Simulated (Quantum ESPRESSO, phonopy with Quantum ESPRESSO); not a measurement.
# CaSe (Fm-3m): a volume series of phonon spectra

Wanted: mode Grüneisen parameters of CaSe and a free-energy fit over volumes.

What experiment has found for this phase:
- heat capacity C_P per formula unit 48.1 J/mol/K near room temperature (given in “High-Throughput Prediction of Finite-Temperature Properties using the Quasi-Harmonic Approximation”, 2016, arXiv:1603.06924)

Method: DFT LDA, scalar-relativistic, plane waves, GBRV ultrasoft pseudopotentials, in Quantum ESPRESSO 7.5.

Most raw output is cut from this account.

The database entry behind the starting cell differs from later determinations by our own check (0.1 to 0.3 % short, probably kX units), so it need not match the best structure at ambient conditions.

### Step 1. The starting structure

It takes space group Fm-3m (No. 225, cubic). Conventional cell: a = 5.912 Å, b = 5.912 Å, c = 5.912 Å, α = 90.00°, β = 90.00°, γ = 90.00°. Nearest to Ca lie 6 Se at 2.96 Å. Nearest to Se lie 6 Ca at 2.96 Å. Farther neighbours and most contacts between anions are not listed.

### Step 2. Probe on a coarse mesh

A cheap single point shows whether the cell is a metal or an insulator and how far it is from rest; that sets the k-mesh and the occupations of what follows.

probe.in reads:

```
 &control
    calculation='scf',
    prefix='x',
    outdir='./tmp',
    pseudo_dir='./pseudo',
    tprnfor=.true.,
    tstress=.true.,
    verbosity='high',
 /
 &system
    ibrav=0,
    nat=2,
    ntyp=2,
    ecutwfc=40.0,
    ecutrho=240.0,
    occupations='smearing',
    smearing='gaussian',
    degauss=0.01,
 /
 &electrons
    conv_thr=1.0d-07,
    mixing_beta=0.7,
    electron_maxstep=100,
 /
ATOMIC_SPECIES
 Ca     40.0780  Ca.upf
 Se     78.9710  Se.upf
CELL_PARAMETERS angstrom
     0.000000000    2.956000000    2.956000000
     2.956000000    0.000000000    2.956000000
     2.956000000    2.956000000    0.000000000
ATOMIC_POSITIONS crystal
 Ca     0.000000000   0.000000000   0.000000000
 Se     0.500000000   0.500000000   0.500000000
K_POINTS automatic
 6 6 6 0 0 0
```

Run with:

```
OMP_NUM_THREADS=1 mpirun -n 8 pw.x -nk 8 -in probe.in > probe.out
```

The job ended after 1.9 s (8 MPI ranks of Arm Neoverse V1, shared host; 14 s of CPU time).

Numbers from this step:

- volume per atom: 25.83 Å³
- pressure: -3.120 GPa
- gap on the k-mesh: 1.866 eV

The start is under -3.1 GPa at this level and looks like an insulator or semiconductor on this mesh.

### Step 3. Finding the static equilibrium

Phonons are second derivatives about a minimum, so cell and atoms are relaxed first, inside the symmetry of the start.

relax.in reads:

```
 &control
    calculation='vc-relax',
    prefix='x',
    outdir='./tmp',
    pseudo_dir='./pseudo',
    tprnfor=.true.,
    tstress=.true.,
    forc_conv_thr=2.0d-05,
    etot_conv_thr=1.0d-07,
    nstep=40,
 /
 &system
    ibrav=0,
    nat=2,
    ntyp=2,
    ecutwfc=40.0,
    ecutrho=240.0,
    occupations='fixed',
    nbnd=10,
 /
 &electrons
    conv_thr=1.0d-11,
    mixing_beta=0.7,
    electron_maxstep=100,
 /
 &ions
 /
 &cell
    press_conv_thr=0.1,
 /
ATOMIC_SPECIES
 Ca     40.0780  Ca.upf
 Se     78.9710  Se.upf
CELL_PARAMETERS angstrom
     0.000000000    2.956000000    2.956000000
     2.956000000    0.000000000    2.956000000
     2.956000000    2.956000000    0.000000000
ATOMIC_POSITIONS crystal
 Ca     0.000000000   0.000000000   0.000000000
 Se     0.500000000   0.500000000   0.500000000
K_POINTS automatic
 6 6 6 0 0 0
```

Run with:

```
OMP_NUM_THREADS=1 mpirun -n 8 pw.x -nk 8 -in relax.in > relax.out
```

Elapsed: 8 s, on 8 MPI ranks.

Step by step:

```tsv
step	energy less that of the first step (eV)	largest force (eV/Å)	volume (Å³)
1	0.0000	0.0000	51.66
2	-0.0140	0.0000	50.84
3	-0.0275	0.0000	49.63
4	-0.0313	0.0000	48.49
5	-0.0314	0.0000	48.57
6	-0.0314	0.0000	48.57
7	-0.0309	0.0000	48.57
```

```tsv
conventional cell, symmetrised	before	after	change
a (Å)	5.912	5.792	-2.0 %
b (Å)	5.912	5.792	-2.0 %
c (Å)	5.912	5.792	-2.0 %
volume (Å³/atom)	25.83	24.29	-6.0 %
```

Final coordinates:

```xyz
2
Lattice="0.0000 2.8959 2.8959 2.8959 0.0000 2.8959 2.8959 2.8959 0.0000" Properties=species:S:1:pos:R:3 pbc="T T T"
Ca    0.0000    0.0000    0.0000
Se    2.8959    2.8959    2.8959
```

Numbers from this step:

```yaml
volume_per_atom: 24.29 Å³
pressure: -0.005 GPa
gap_on_the_k_mesh: 1.705 eV
```

After the last step pw.x solved the final cell once more on a basis chosen for it, which moves the energy without moving the atoms.

### Step 4. Self-consistent run

A tight ground state at this cell gives the energy of this member; its pressure is the stress at this cutoff, which can carry an offset from the finite basis.

scf.in reads:

```
 &control
    calculation='scf',
    prefix='x',
    outdir='./tmp',
    pseudo_dir='./pseudo',
    tprnfor=.true.,
    tstress=.true.,
 /
 &system
    ibrav=0,
    nat=2,
    ntyp=2,
    ecutwfc=40.0,
    ecutrho=240.0,
    occupations='fixed',
    nbnd=10,
 /
 &electrons
    conv_thr=1.0d-12,
    mixing_beta=0.7,
    electron_maxstep=100,
 /
ATOMIC_SPECIES
 Ca     40.0780  Ca.upf
 Se     78.9710  Se.upf
CELL_PARAMETERS angstrom
     0.000000000    2.895907020    2.895907020
     2.895907020    0.000000000    2.895907020
     2.895907020    2.895907020    0.000000000
ATOMIC_POSITIONS crystal
 Ca     0.000000000   0.000000000   0.000000000
 Se     0.500000000   0.500000000   0.500000000
K_POINTS automatic
 6 6 6 0 0 0
```

Run with:

```
OMP_NUM_THREADS=1 mpirun -n 8 pw.x -nk 8 -in scf.in > scf.out
```

Wall time 2.4 s (8 MPI ranks).

On a basis chosen for the relaxed cell the pressure is -0.005 GPa, small enough for phonons.

### Step 5. Born charges and dielectric tensor

In a polar crystal the Born charges and ε∞ give the long-range dipole term that a finite supercell misses. They are those of this k-mesh and were not tested on a denser one; where the gap is small they converge slowly, and the LO modes with them.

ph.in reads:

```
phonons
 &inputph
    prefix='x',
    outdir='./tmp',
    fildyn='x.dyn',
    tr2_ph=1.0d-18,
    epsil=.true.,
 /
0.000000000 0.000000000 0.000000000
```

scf.in is that of step 4.

Run with:

```
OMP_NUM_THREADS=1 mpirun -n 8 ph.x -nk 8 -in ph.in > ph.out
```

Wall time 29 s (8 MPI ranks); 3.9 min of CPU time.

Numbers from this step:

- Γ frequencies: -8.26, -8.26, -8.26, 191.1, 191.1, 191.1 cm⁻¹ (negative: imaginary)
- Γ symmetry: T_1u G_15 G_4- I, T_1u G_15 G_4- I, T_1u G_15 G_4- I, T_1u G_15 G_4- I, T_1u G_15 G_4- I, T_1u G_15 G_4- I

ε∞:

```
6.24 0.00 0.00
0.00 6.24 0.00
0.00 0.00 6.24
```

Born charge (rows field, columns displacement), before the sum rule (e), principal values of the symmetric part by kind of site:

```tsv
atom	atoms with these values	low	middle	high	mean
Ca1	1	2.37	2.37	2.37	2.37
Se2	1	-2.41	-2.41	-2.41	-2.41
```

In full for Ca1:

```
2.37 0.00 0.00
0.00 2.37 0.00
0.00 0.00 2.37
```

The Born charges sum to zero within 0.041 e; the rest is removed before use. Acoustic frequencies in this log differ from zero by the error of the sum rule, which ph.x does not impose.

### Step 6. Forces on a displaced cell

One atom (for the harmonic constants) or a pair of atoms (for the cubic ones) is moved by a few hundredths of an ångström; the forces on all atoms give a column of force constants. The threshold is tight because the forces are small.

System of this step: CaSe. It takes space group Imm2 (No. 44, orthorhombic). The conventional cell has a = 8.191 Å, b = 11.584 Å, c = 8.191 Å, α = 90.00°, β = 90.00°, γ = 90.00°. Ca has 6 Se at 2.88 to 2.91 Å nearest. Nearest to Ca lie 6 Se at 2.90 Å. Ca has 6 Se at 2.90 Å nearest. Nearest to Se lie 6 Ca at 2.90 Å. Farther neighbours and most contacts between anions are not listed.

disp-00001.in reads:

```
 &control
    calculation='scf',
    prefix='x',
    outdir='./tmp',
    pseudo_dir='./pseudo',
    tprnfor=.true.,
    disk_io='none',
 /
 &system
    ibrav=0,
    nat=16,
    ntyp=2,
    ecutwfc=40.0,
    ecutrho=240.0,
    occupations='fixed',
    nbnd=66,
 /
 &electrons
    conv_thr=1.0d-11,
    mixing_beta=0.7,
    electron_maxstep=100,
 /
ATOMIC_SPECIES
 Ca     40.0780  Ca.upf
 Se     78.9710  Se.upf
CELL_PARAMETERS angstrom
     0.000000000    5.791814040    5.791814040
     5.791814040    0.000000000    5.791814040
     5.791814040    5.791814040    0.000000000
ATOMIC_POSITIONS crystal
 Ca     0.002441745   0.000000000   0.000000000
 Ca     0.500000000   0.000000000   0.000000000
 Ca     0.000000000   0.500000000   0.000000000
 Ca     0.500000000   0.500000000   0.000000000
 Ca     0.000000000   0.000000000   0.500000000
 Ca     0.500000000   0.000000000   0.500000000
 Ca     0.000000000   0.500000000   0.500000000
 Ca     0.500000000   0.500000000   0.500000000
 Se     0.250000000   0.250000000   0.250000000
 Se     0.750000000   0.250000000   0.250000000
 Se     0.250000000   0.750000000   0.250000000
 Se     0.750000000   0.750000000   0.250000000
 Se     0.250000000   0.250000000   0.750000000
 Se     0.750000000   0.250000000   0.750000000
 Se     0.250000000   0.750000000   0.750000000
 Se     0.750000000   0.750000000   0.750000000
K_POINTS automatic
 3 3 3 0 0 0
```

Run with:

```
OMP_NUM_THREADS=1 mpirun -n 4 pw.x -nk 4 -in disp-00001.in > disp-00001.out
```

Elapsed: 1.7 min, on 4 MPI ranks.

Force by atom:

```tsv
atom	x (eV/Å)	y (eV/Å)	z (eV/Å)	size
Ca1	0.000	-0.074	-0.074	0.105
Ca2	0.000	0.018	0.018	0.025
Ca3	0.015	0.000	0.003	0.015
Ca4	-0.015	0.003	0.000	0.015
Ca5	0.015	0.003	0.000	0.015
Ca6	-0.015	0.000	0.003	0.015
Ca7	0.000	-0.011	-0.011	0.016
Ca8	0.000	0.011	0.011	0.015
Se9	0.000	0.000	0.000	0.000
Se10	0.000	0.002	0.002	0.003
Se11	0.000	0.022	0.002	0.022
Se12	0.000	0.002	0.021	0.021
Se13	0.000	0.002	0.022	0.022
Se14	0.000	0.021	0.002	0.021
Se15	0.000	0.002	0.002	0.003
Se16	0.000	0.000	0.000	0.000
```

At this level the gap is 1.70 eV on the k-mesh of the self-consistent run, which can miss the band edges.

### Step 7. A displaced supercell

disp-00002.in, as its differences from disp-00001.in of step 6:

```diff
@@ -30,3 +30,3 @@
 ATOMIC_POSITIONS crystal
- Ca     0.002441745   0.000000000   0.000000000
+ Ca     0.000000000   0.000000000   0.000000000
  Ca     0.500000000   0.000000000   0.000000000
@@ -38,3 +38,3 @@
  Ca     0.500000000   0.500000000   0.500000000
- Se     0.250000000   0.250000000   0.250000000
+ Se     0.252441745   0.250000000   0.250000000
  Se     0.750000000   0.250000000   0.250000000
```

Run with:

```
OMP_NUM_THREADS=1 mpirun -n 4 pw.x -nk 4 -in disp-00002.in > disp-00002.out
```

Elapsed: 1.8 min, on 4 MPI ranks.

### Step 8. Lattice dynamics at this volume, V/V0 1

This step: DFT LDA, scalar-relativistic, plane waves, GBRV ultrasoft pseudopotentials (phonopy with Quantum ESPRESSO 4.10.0 / 7.5).

Wall time 1.8 min (8 threads).

This step gave:

- point group: m-3m
- highest frequency: 267.6 cm⁻¹
- Debye temperature from the second moment: 308 K
- lowest frequency on the path: 0 cm⁻¹
- zero-point energy: 0.05854 eV/cell
- Γ frequencies: 0, 0, 0, 191.3, 191.3, 191.3 cm⁻¹ (negative: imaginary)

Phonopy, LO-TO term from ph.x's tensors. Phonon branches along the path, in cm⁻¹:

```tsv
point	branch 1	branch 2	branch 3	branch 4	branch 5	branch 6
Γ	0	0	0	191	191	268
halfway	69	69	139	200	200	223
X	83	83	123	198	198	210
halfway	87	98	121	194	201	211
U	99	115	126	184	210	212
jump to K	99	115	126	184	210	212
halfway	79	108	132	162	205	250
Γ	0	0	0	191	191	268
halfway	83	83	114	181	181	265
L	127	127	162	163	163	262
halfway	115	116	144	174	192	238
W	107	107	132	184	209	209
halfway	92	107	119	193	202	211
X	83	83	123	198	198	210
```

Harmonic. Thermo, by row:

```tsv
T (K)	F_vib (meV/atom)	S (J/mol-atom/K)	C_V (J/mol-atom/K)
0	29.27	0	0
50	28.88	2.901	7.117
100	25.29	11.11	16.48
150	17.51	18.66	20.46
200	6.19	24.82	22.24
250	-8.02	29.89	23.16
300	-24.65	34.16	23.68
350	-43.33	37.84	24
400	-63.79	41.06	24.21
450	-85.82	43.92	24.36
500	-109.3	46.49	24.47
550	-134	48.83	24.55
600	-159.8	50.97	24.61
650	-186.8	52.94	24.66
700	-214.7	54.77	24.7
750	-243.5	56.47	24.73
800	-273.2	58.07	24.75
850	-303.7	59.57	24.77
900	-334.9	60.99	24.79
950	-366.9	62.33	24.81
1000	-399.5	63.6	24.82
```

The modes has structure finer than the step of the table below, so its rows give means over 5 cm⁻¹, whole bins alone (the curve runs from -10 to 285 cm⁻¹). Peaks (cm⁻¹: height): Ca 112.6: 0.0105, 200.0: 0.0425, 229.7: 0.0183, 239.0: 0.0195, 248.3: 0.0188; Se 121.9: 0.0510, 144.2: 0.0365, 200.0: 0.0152.

Phonopy on the run's constants, 17x17x17 mesh, Gaussian sigma 2.1 cm⁻¹. The modes by wavenumber; means over each step; values in 1/cm⁻¹/cell:

```tsv
wavenumber (cm⁻¹)	Ca	Se
-5	4.2e-6	1.2e-5
0	2.9e-5	5.9e-5
5	3.9e-6	1.4e-5
10	0	2.0e-7
15	3.2e-5	7.2e-5
20	2.6e-4	5.1e-4
25	1.6e-4	3.3e-4
30	2.4e-4	5.0e-4
35	6.1e-4	0.00126
40	6.6e-4	0.00138
45	6.0e-4	0.00130
50	0.00104	0.00228
55	0.00156	0.00348
60	0.00153	0.00350
65	0.00200	0.00480
70	0.00269	0.00655
75	0.00359	0.00906
80	0.00518	0.0135
85	0.00786	0.0209
90	0.00850	0.0234
95	0.00936	0.0271
100	0.00930	0.0285
105	0.00969	0.0319
110	0.00961	0.0353
115	0.00894	0.0380
120	0.00805	0.0477
125	0.00518	0.0440
130	0.00351	0.0222
135	0.00436	0.0244
140	0.00511	0.0282
145	0.00536	0.0335
150	0.00296	0.0193
155	0.00402	0.00652
160	0.0107	0.00310
165	0.0197	0.00474
170	0.0243	0.00705
175	0.0276	0.00867
180	0.0310	0.00970
185	0.0322	0.0103
190	0.0321	0.0114
195	0.0373	0.0136
200	0.0410	0.0146
205	0.0325	0.0104
210	0.0274	0.00716
215	0.0193	0.00347
220	0.0172	0.00179
225	0.0146	0.00119
230	0.0165	0.00113
235	0.0141	0.00111
240	0.0164	0.00134
245	0.0139	0.00138
250	0.0152	0.00178
255	0.0149	0.00207
260	0.0130	0.00229
265	0.00621	0.00167
270	6.9e-4	2.7e-4
275	5.4e-6	1.8e-6
280	0	0
```

No LO-TO term. The modes at Γ (shares of kinetic energy by element, %):

```tsv
mode	frequency (cm⁻¹)	symmetry	Ca %	Se %
1	0.0	T1u	34	66
2	0.0	T1u	34	66
3	0.0	T1u	34	66
4	191.3	T1u	66	34
5	191.3	T1u	66	34
6	191.3	T1u	66	34
```

Displacements in mode 5 (191.3 cm⁻¹), the largest set to 1:
```
Ca1  0.00  0.19  1.00
Se2  0.00 -0.10 -0.51
```

No mode is imaginary beyond numerical noise along the path.

The time given is that of the 2 pw.x runs on displaced cells behind this step.

### Step 9. Ground state at this cell, V/V0 1.015

This step: DFT LDA, scalar-relativistic, plane waves, GBRV ultrasoft pseudopotentials (Quantum ESPRESSO 7.5).

System of this step: CaSe. Symmetry: Fm-3m, No. 225, cubic system. Conventional cell: a = 5.821 Å, b = 5.821 Å, c = 5.821 Å, α = 90.00°, β = 90.00°, γ = 90.00°. Nearest to Ca lie 6 Se at 2.91 Å. Nearest to Se lie 6 Ca at 2.91 Å. Farther neighbours and most contacts between anions are not listed.

Edit scf.in of step 5 so:

```diff
@@ -26,5 +26,5 @@
 CELL_PARAMETERS angstrom
-     0.000000000    2.895907020    2.895907020
-     2.895907020    0.000000000    2.895907020
-     2.895907020    2.895907020    0.000000000
+     0.000000000    2.910314755    2.910314755
+     2.910314755    0.000000000    2.910314755
+     2.910314755    2.910314755    0.000000000
 ATOMIC_POSITIONS crystal
```

Run with:

```
OMP_NUM_THREADS=1 mpirun -n 8 pw.x -nk 8 -in scf.in > scf.out
```

Run time: 2.4 s. Hardware: 8 MPI ranks.

At this level the gap is 1.75 eV on the k-mesh of the self-consistent run, which can miss the band edges.

### Step 10. Zone-centre response

ph.in is that of step 5.

scf.in is that of step 9.

Run with:

```
OMP_NUM_THREADS=1 mpirun -n 8 ph.x -nk 8 -in ph.in > ph.out
```

The job ended after 31 s (8 MPI ranks).

ε∞:

```
6.18 0.00 0.00
0.00 6.18 0.00
0.00 0.00 6.18
```

The Born charges sum to zero within 0.039 e; the rest is removed before use. Acoustic frequencies in this log differ from zero by the error of the sum rule, which ph.x does not impose.

### Step 11. A displaced supercell

System of this step: CaSe. It takes space group Imm2 (No. 44, orthorhombic). The conventional cell has a = 8.232 Å, b = 11.641 Å, c = 8.232 Å, α = 90.00°, β = 90.00°, γ = 90.00°. Nearest to Ca lie 6 Se at 2.90 to 2.92 Å. Nearest to Ca lie 6 Se at 2.91 Å. Se has 6 Ca at 2.91 Å nearest. Farther neighbours and most contacts between anions are not listed.

Edit disp-00001.in of step 6 so:

```diff
@@ -26,7 +26,7 @@
 CELL_PARAMETERS angstrom
-     0.000000000    5.791814040    5.791814040
-     5.791814040    0.000000000    5.791814040
-     5.791814040    5.791814040    0.000000000
+     0.000000000    5.820629510    5.820629510
+     5.820629510    0.000000000    5.820629510
+     5.820629510    5.820629510    0.000000000
 ATOMIC_POSITIONS crystal
- Ca     0.002441745   0.000000000   0.000000000
+ Ca     0.002429657   0.000000000   0.000000000
  Ca     0.500000000   0.000000000   0.000000000
```

Run with:

```
OMP_NUM_THREADS=1 mpirun -n 4 pw.x -nk 4 -in disp-00001.in > disp-00001.out
```

Run time: 1.8 min. Hardware: 4 MPI ranks; 7.2 min of CPU time.

### Step 12. Phonons, V/V0 1.015

This step: DFT LDA, scalar-relativistic, plane waves, GBRV ultrasoft pseudopotentials (phonopy with Quantum ESPRESSO 4.10.0 / 7.5).

Elapsed: 1.8 min, on 8 threads; 14 min of CPU time.

No mode is imaginary beyond numerical noise along the path. The highest zone-centre mode (no LO–TO term) moved by -3.1 % for a volume change of +1.5 %.

The time given is that of the 2 pw.x runs on displaced cells behind this step.

### Step 13. Self-consistent run, V/V0 0.985

This step: DFT LDA, scalar-relativistic, plane waves, GBRV ultrasoft pseudopotentials (Quantum ESPRESSO 7.5).

System of this step: CaSe. Symmetry: Fm-3m, No. 225, cubic system. Conventional cell: a = 5.763 Å, b = 5.763 Å, c = 5.763 Å, α = 90.00°, β = 90.00°, γ = 90.00°. Ca has 6 Se at 2.88 Å nearest. Nearest to Se lie 6 Ca at 2.88 Å. Farther neighbours and most contacts between anions are not listed.

Edit scf.in of step 10 so:

```diff
@@ -26,5 +26,5 @@
 CELL_PARAMETERS angstrom
-     0.000000000    2.910314755    2.910314755
-     2.910314755    0.000000000    2.910314755
-     2.910314755    2.910314755    0.000000000
+     0.000000000    2.881354478    2.881354478
+     2.881354478    0.000000000    2.881354478
+     2.881354478    2.881354478    0.000000000
 ATOMIC_POSITIONS crystal
```

Run with:

```
OMP_NUM_THREADS=1 mpirun -n 8 pw.x -nk 8 -in scf.in > scf.out
```

Elapsed: 2.4 s, on 8 MPI ranks.

The run ends at a pressure of 0.89 GPa.

### Step 14. Born charges and dielectric tensor

ph.in is that of step 10.

scf.in is that of step 13.

Run with:

```
OMP_NUM_THREADS=1 mpirun -n 8 ph.x -nk 8 -in ph.in > ph.out
```

Wall time 31 s (8 MPI ranks); 4.1 min of CPU time.

The Born charges sum to zero within 0.042 e; the rest is removed before use. Acoustic frequencies in this log differ from zero by the error of the sum rule, which ph.x does not impose.

### Step 15. A displaced supercell

System of this step: CaSe. It takes space group Imm2 (No. 44, orthorhombic). Conventional cell: a = 8.150 Å, b = 11.525 Å, c = 8.150 Å, α = 90.00°, β = 90.00°, γ = 90.00°. Ca has 6 Se at 2.87 to 2.90 Å nearest. Ca has 6 Se at 2.88 Å nearest. Nearest to Ca lie 6 Se at 2.88 Å. Nearest to Se lie 6 Ca at 2.88 Å. Farther neighbours and most contacts between anions are not listed.

Edit disp-00001.in of step 11 so:

```diff
@@ -26,7 +26,7 @@
 CELL_PARAMETERS angstrom
-     0.000000000    5.820629510    5.820629510
-     5.820629510    0.000000000    5.820629510
-     5.820629510    5.820629510    0.000000000
+     0.000000000    5.762708956    5.762708956
+     5.762708956    0.000000000    5.762708956
+     5.762708956    5.762708956    0.000000000
 ATOMIC_POSITIONS crystal
- Ca     0.002429657   0.000000000   0.000000000
+ Ca     0.002454078   0.000000000   0.000000000
  Ca     0.500000000   0.000000000   0.000000000
```

Run with:

```
OMP_NUM_THREADS=1 mpirun -n 4 pw.x -nk 4 -in disp-00001.in > disp-00001.out
```

Wall time 1.7 min (4 MPI ranks).

### Step 16. Phonons, V/V0 0.985

This step: DFT LDA, scalar-relativistic, plane waves, GBRV ultrasoft pseudopotentials (phonopy with Quantum ESPRESSO 4.10.0 / 7.5).

Wall time 2 min (8 threads); 15 min of CPU time.

No mode is imaginary beyond numerical noise along the path. The highest zone-centre mode (no LO–TO term) moved by +3.1 % for a volume change of -1.5 %.

The time given is that of the 2 pw.x runs on displaced cells behind this step.

### Step 17. Self-consistent run, V/V0 1.03

This step: DFT LDA, scalar-relativistic, plane waves, GBRV ultrasoft pseudopotentials (Quantum ESPRESSO 7.5).

System of this step: CaSe. Symmetry: Fm-3m, No. 225, cubic system. The conventional cell has a = 5.849 Å, b = 5.849 Å, c = 5.849 Å, α = 90.00°, β = 90.00°, γ = 90.00°. Nearest to Ca lie 6 Se at 2.92 Å. Nearest to Se lie 6 Ca at 2.92 Å. Farther neighbours and most contacts between anions are not listed.

Edit scf.in of step 14 so:

```diff
@@ -26,5 +26,5 @@
 CELL_PARAMETERS angstrom
-     0.000000000    2.881354478    2.881354478
-     2.881354478    0.000000000    2.881354478
-     2.881354478    2.881354478    0.000000000
+     0.000000000    2.924581232    2.924581232
+     2.924581232    0.000000000    2.924581232
+     2.924581232    2.924581232    0.000000000
 ATOMIC_POSITIONS crystal
```

Run with:

```
OMP_NUM_THREADS=1 mpirun -n 8 pw.x -nk 8 -in scf.in > scf.out
```

The job ended after 2.6 s (8 MPI ranks).

The run ends at a pressure of -1.60 GPa.

### Step 18. Zone-centre response

ph.in is that of step 14.

scf.in is that of step 17.

Run with:

```
OMP_NUM_THREADS=1 mpirun -n 8 ph.x -nk 8 -in ph.in > ph.out
```

Elapsed: 33 s, on 8 MPI ranks; 4.3 min of CPU time.

ε∞:

```
6.13 0.00 0.00
0.00 6.13 0.00
0.00 0.00 6.13
```

The Born charges sum to zero within 0.038 e; the rest is removed before use. Acoustic frequencies in this log differ from zero by the error of the sum rule, which ph.x does not impose.

[end of part 1 of 2]

[Logs are printed without paths, hosts, clocks, repeated set-up lines and the standing remarks that a program may print on its own settings, such as how far it seeks lower states.]

[Hosts, paths, dates, database ids (printed as entryN), source tags and the programs' standing remarks are cut or masked in the printed files.]

[A step with changed settings may run another functional than the one named; its input shows which.]

[Of the runs on displaced cells, only some may be shown.]
